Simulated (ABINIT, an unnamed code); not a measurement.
# CsCdF3 (Pm-3m): G0W0 on several meshes in ABINIT, part 2 of 2

How does the mesh move the gap of CsCdF3 (Pm-3m)?

ABINIT 10.8.3; LDA and many-body steps on it, plane waves. Known limits of the many-body steps: not at the basis limit; d shell near the gap, gap tends to lie low; no spin-orbit coupling; coarse k mesh.

So far. Step 4 (2×2×2): The gap on the mesh goes from 3.08 eV to 6.33 eV, a correction of +3.25 eV. Step 5 (Empty states on the mesh, 4×4×4 mesh, 92 bands): On this mesh the gap is 3.083 eV.

### 7. 4×4×4

This step: G0W0 on LDA, plane waves, norm-conserving pseudopotentials.

run.abi reads:

```
acell 3*1.0 Angstrom
rprim 
  4.486810680000 0.000000000000 0.000000000000
  0.000000000000 4.486810680000 0.000000000000
  0.000000000000 0.000000000000 4.486810680000
ntypat 3
znucl 55 48 9
natom 5
typat 1 2 3 3 3
xred 
  0.000000000000 0.000000000000 0.000000000000
  0.500000000000 0.500000000000 0.500000000000
  0.000000000000 0.500000000000 0.500000000000
  0.500000000000 0.000000000000 0.500000000000
  0.500000000000 0.500000000000 0.000000000000
pp_dirpath "pseudos"
pseudos "Cs.upf, Cd.upf, F.upf"
ecut 47
ngkpt 4 4 4
nshiftk 1
shiftk 0 0 0
kptopt 1
chksymbreak 0
istwfk *1
occopt 1
irdwfk 1
optdriver 4
nband 84
gwcalctyp 0
ecutsigx 47
symsigma 1
nkptgw 2
kptgw 
  0.5000000000 0.5000000000 0.5000000000
  0.0000000000 0.0000000000 0.0000000000
bdgw 
  24 28
  23 28
ecuteps 4.2
irdscr 1
ppmodel 1
indata_prefix "in"
outdata_prefix "out"
tmpdata_prefix "tmp"
```

Command:

```console
$ OMP_NUM_THREADS=1 mpirun -n 4 abinit run.abi > log
```

Numbers of over 12 decimals in the logs are rounded to 6 here.

Output:

```text
.Version 10.8.3 of ABINIT. v10.8.2 released Aug 2026.

 Symmetries : space group Pm -3 m (#221); Bravais cP (primitive cubic)
[... echo of the input left out ...]
== DATASET  1 ==================================================================
-   mpi_nproc: 4, omp_nthreads: 1 (-1 if OMP is not activated)

--- !DatasetInfo
iteration_state: {dtset: 1, }
dimensions: {natom: 5, nkpt: 10, mband: 84, nsppol: 1, nspinor: 1, nspden: 1, mpw: 9448, }
cutoff_energies: {ecut:  47.0, pawecutdg:  -1.0, }
electrons: {nelect:   5.00000000E+01, charge:   0.00000000E+00, occopt:   1.00000000E+00, tsmear:   1.00000000E-02, }

 SIGMA: Calculation of the GW corrections

 Based on a program developped by R.W. Godby, V. Olevano, G. Onida, and L. Reining.
 Incorporated in ABINIT by V. Olevano, G.-M. Rignanese, and M. Torrent.
.Using double precision arithmetic ; gwpc =  8

[... cell and pseudopotentials left out ...]
--------------------------------------------------------------------------------

 ==== K-mesh for the wavefunctions ====
 Number of points in the irreducible wedge :    10
[... list of points left out ...]
 Together with 48 symmetry operations and time-reversal symmetry
 yields    64 points in the full Brillouin Zone.

 ==== Q-mesh for screening function ====
 Number of points in the irreducible wedge :    10
[... list of points left out ...]
 Together with 48 symmetry operations and time-reversal symmetry
 yields    64 points in the full Brillouin Zone.

 vcoul_init : cutoff-mode = AUXILIARY_FUNCTION
 q-points for optical limit:   1
     1)      0.000010    0.000020    0.000030
 setmesh: FFT mesh size selected  =    54x   54x   54
          total number of points  =       157464

 Number of electrons calculated from density =   50.0000; Expected =   50.0000
[...]
number of omega for Sigma on real axis              0
 max omega for Sigma on real axis  [eV]           0.00
 zcut for avoiding poles [eV]                     0.10

 EPSILON^-1 parameters (SCR file):
 dimension of the eps^-1 matrix on file            251
 dimension of the eps^-1 matrix used               251
 number of plane-waves for wavefunctions          9435
 number of bands                                    84
 number of q-points in IBZ                          10
 number of frequencies                               2
 number of real frequencies                          1
 number of imag frequencies                          1

 matrix elements of self-energy operator (all in [eV])

 Perturbative Calculation

--- !SelfEnergy_ee
iteration_state: {dtset: 1, }
kpoint     : [   0.500,    0.500,    0.500, ]
spin       : 1
KS_gap     :    7.032
QP_gap     :   10.168
Delta_QP_KS:    3.136
data: !SigmaeeData |
     Band     E0 <VxcDFT>   SigX SigC(E0)      Z dSigC/dE  Sig(E)    E-E0       E
       24   1.776 -25.211 -32.047   5.167   0.800  -0.249 -26.547  -1.336   0.439
       25   1.776 -25.211 -32.047   5.167   0.800  -0.249 -26.547  -1.336   0.439
       26   8.808 -10.172  -5.122  -2.986   0.872  -0.147  -8.372   1.800  10.607
[...]
--- !SelfEnergy_ee
iteration_state: {dtset: 1, }
kpoint     : [   0.000,    0.000,    0.000, ]
spin       : 1
KS_gap     :    4.172
QP_gap     :    7.703
Delta_QP_KS:    3.531
data: !SigmaeeData |
     Band     E0 <VxcDFT>   SigX SigC(E0)      Z dSigC/dE  Sig(E)    E-E0       E
[...]
27   9.186  -8.535  -3.799  -2.921   0.879  -0.138  -6.940   1.595  10.781
       28   9.186  -8.535  -3.799  -2.921   0.879  -0.138  -6.940   1.595  10.781

== END DATASET(S) ==============================================================
================================================================================

 -outvars: echo values of variables after computation  --------
           etotal      0.0000000000E+00
            nband          84
             nkpt          10
          spgroup         221
 [... the other variables as echoed above ...]

 Calculation completed.
```

This step gave:

```yaml
g0w0_gap_on_the_points_computed: 6.431 eV
starting_gap_on_the_mesh: 3.083 eV
k_of_the_valence_top: 0.5, 0.5, 0.5
k_of_the_conduction_bottom: 0, 0, 0
z_at_the_valence_top: 0.8
z_at_the_conduction_bottom: 0.866
least_direct_g0w0_gap_on_the_computed_points: 7.703 eV
```

Against G0W0 in ABINIT (2×2×2 mesh, 84 bands, screening to 114.3 eV, Godby-Needs plasmon pole), the gap moves by +0.096 eV.

### 8. Side by side

```
  run   mesh  bands  screening cutoff (eV)  DFT gap (eV)  gap on the mesh (eV)  direct (eV)  ε∞ used
2×2×2  2×2×2     84                  114.3         3.083                 6.335        7.631     2.70
4×4×4  4×4×4     84                  114.3         3.083                 6.431        7.703     2.61
```

### 9. Results

| Property | Result |
| --- | --- |
| 2×2×2 | 6.335 eV |
| 4×4×4 | 6.431 eV |
| known limits | not at the basis limit; d shell near the gap, gap tends to lie low; no spin-orbit coupling; coarse k mesh |

In words: 4×4×4: +0.096 eV against 2×2×2. Bands and cutoff are finite, so the gap is not at the basis limit. The miss can reach some tenths of an eV and take either sign; the mesh is an error of its own. In the G0W0 runs levels were corrected at 2 k points alone, so a gap called «on the mesh» is the least over those, and an edge elsewhere would be missed. The 2×2×2 mesh is coarse for this cell, which bears on the long-range parts of exchange and screening. This is the ideal cubic cell; many perovskites, halides above all, are cubic only on average, and local tilts or off-centring can widen the gap. A d shell, filled or nearly so, lies near the gap. One-shot GW converges very slowly in bands there, not always from below, and on a semilocal start the gap tends to come out low; starts rich in exact exchange can overshoot instead. The many-body steps are scalar-relativistic: spin-orbit coupling is not in them.

[Paths, hosts, dates, memory and timing lines, banners, echoed tables and standing remarks are left out of the program output.]

[Logs are printed without paths, hosts, clocks, repeated set-up lines and the standing remarks that a program may print on its own settings, such as how far it seeks lower states.]

[Runs of the session that timed out or met a known fault of the program may be left out.]

[Hosts, paths, dates, database ids (printed as entryN), source tags and the programs' standing remarks are cut or masked in the printed files.]

[G0W0 gaps are taken among the corrected bands and points alone; a level outside them can change the order at an edge.]

[Where the unnamed code stands beside ABINIT at settings called matched, ABINIT's density can come from a denser mesh and the files from another edition; pairs whose starting gaps differed by over 0.03 eV were left out, so agreement reads better than it is.]
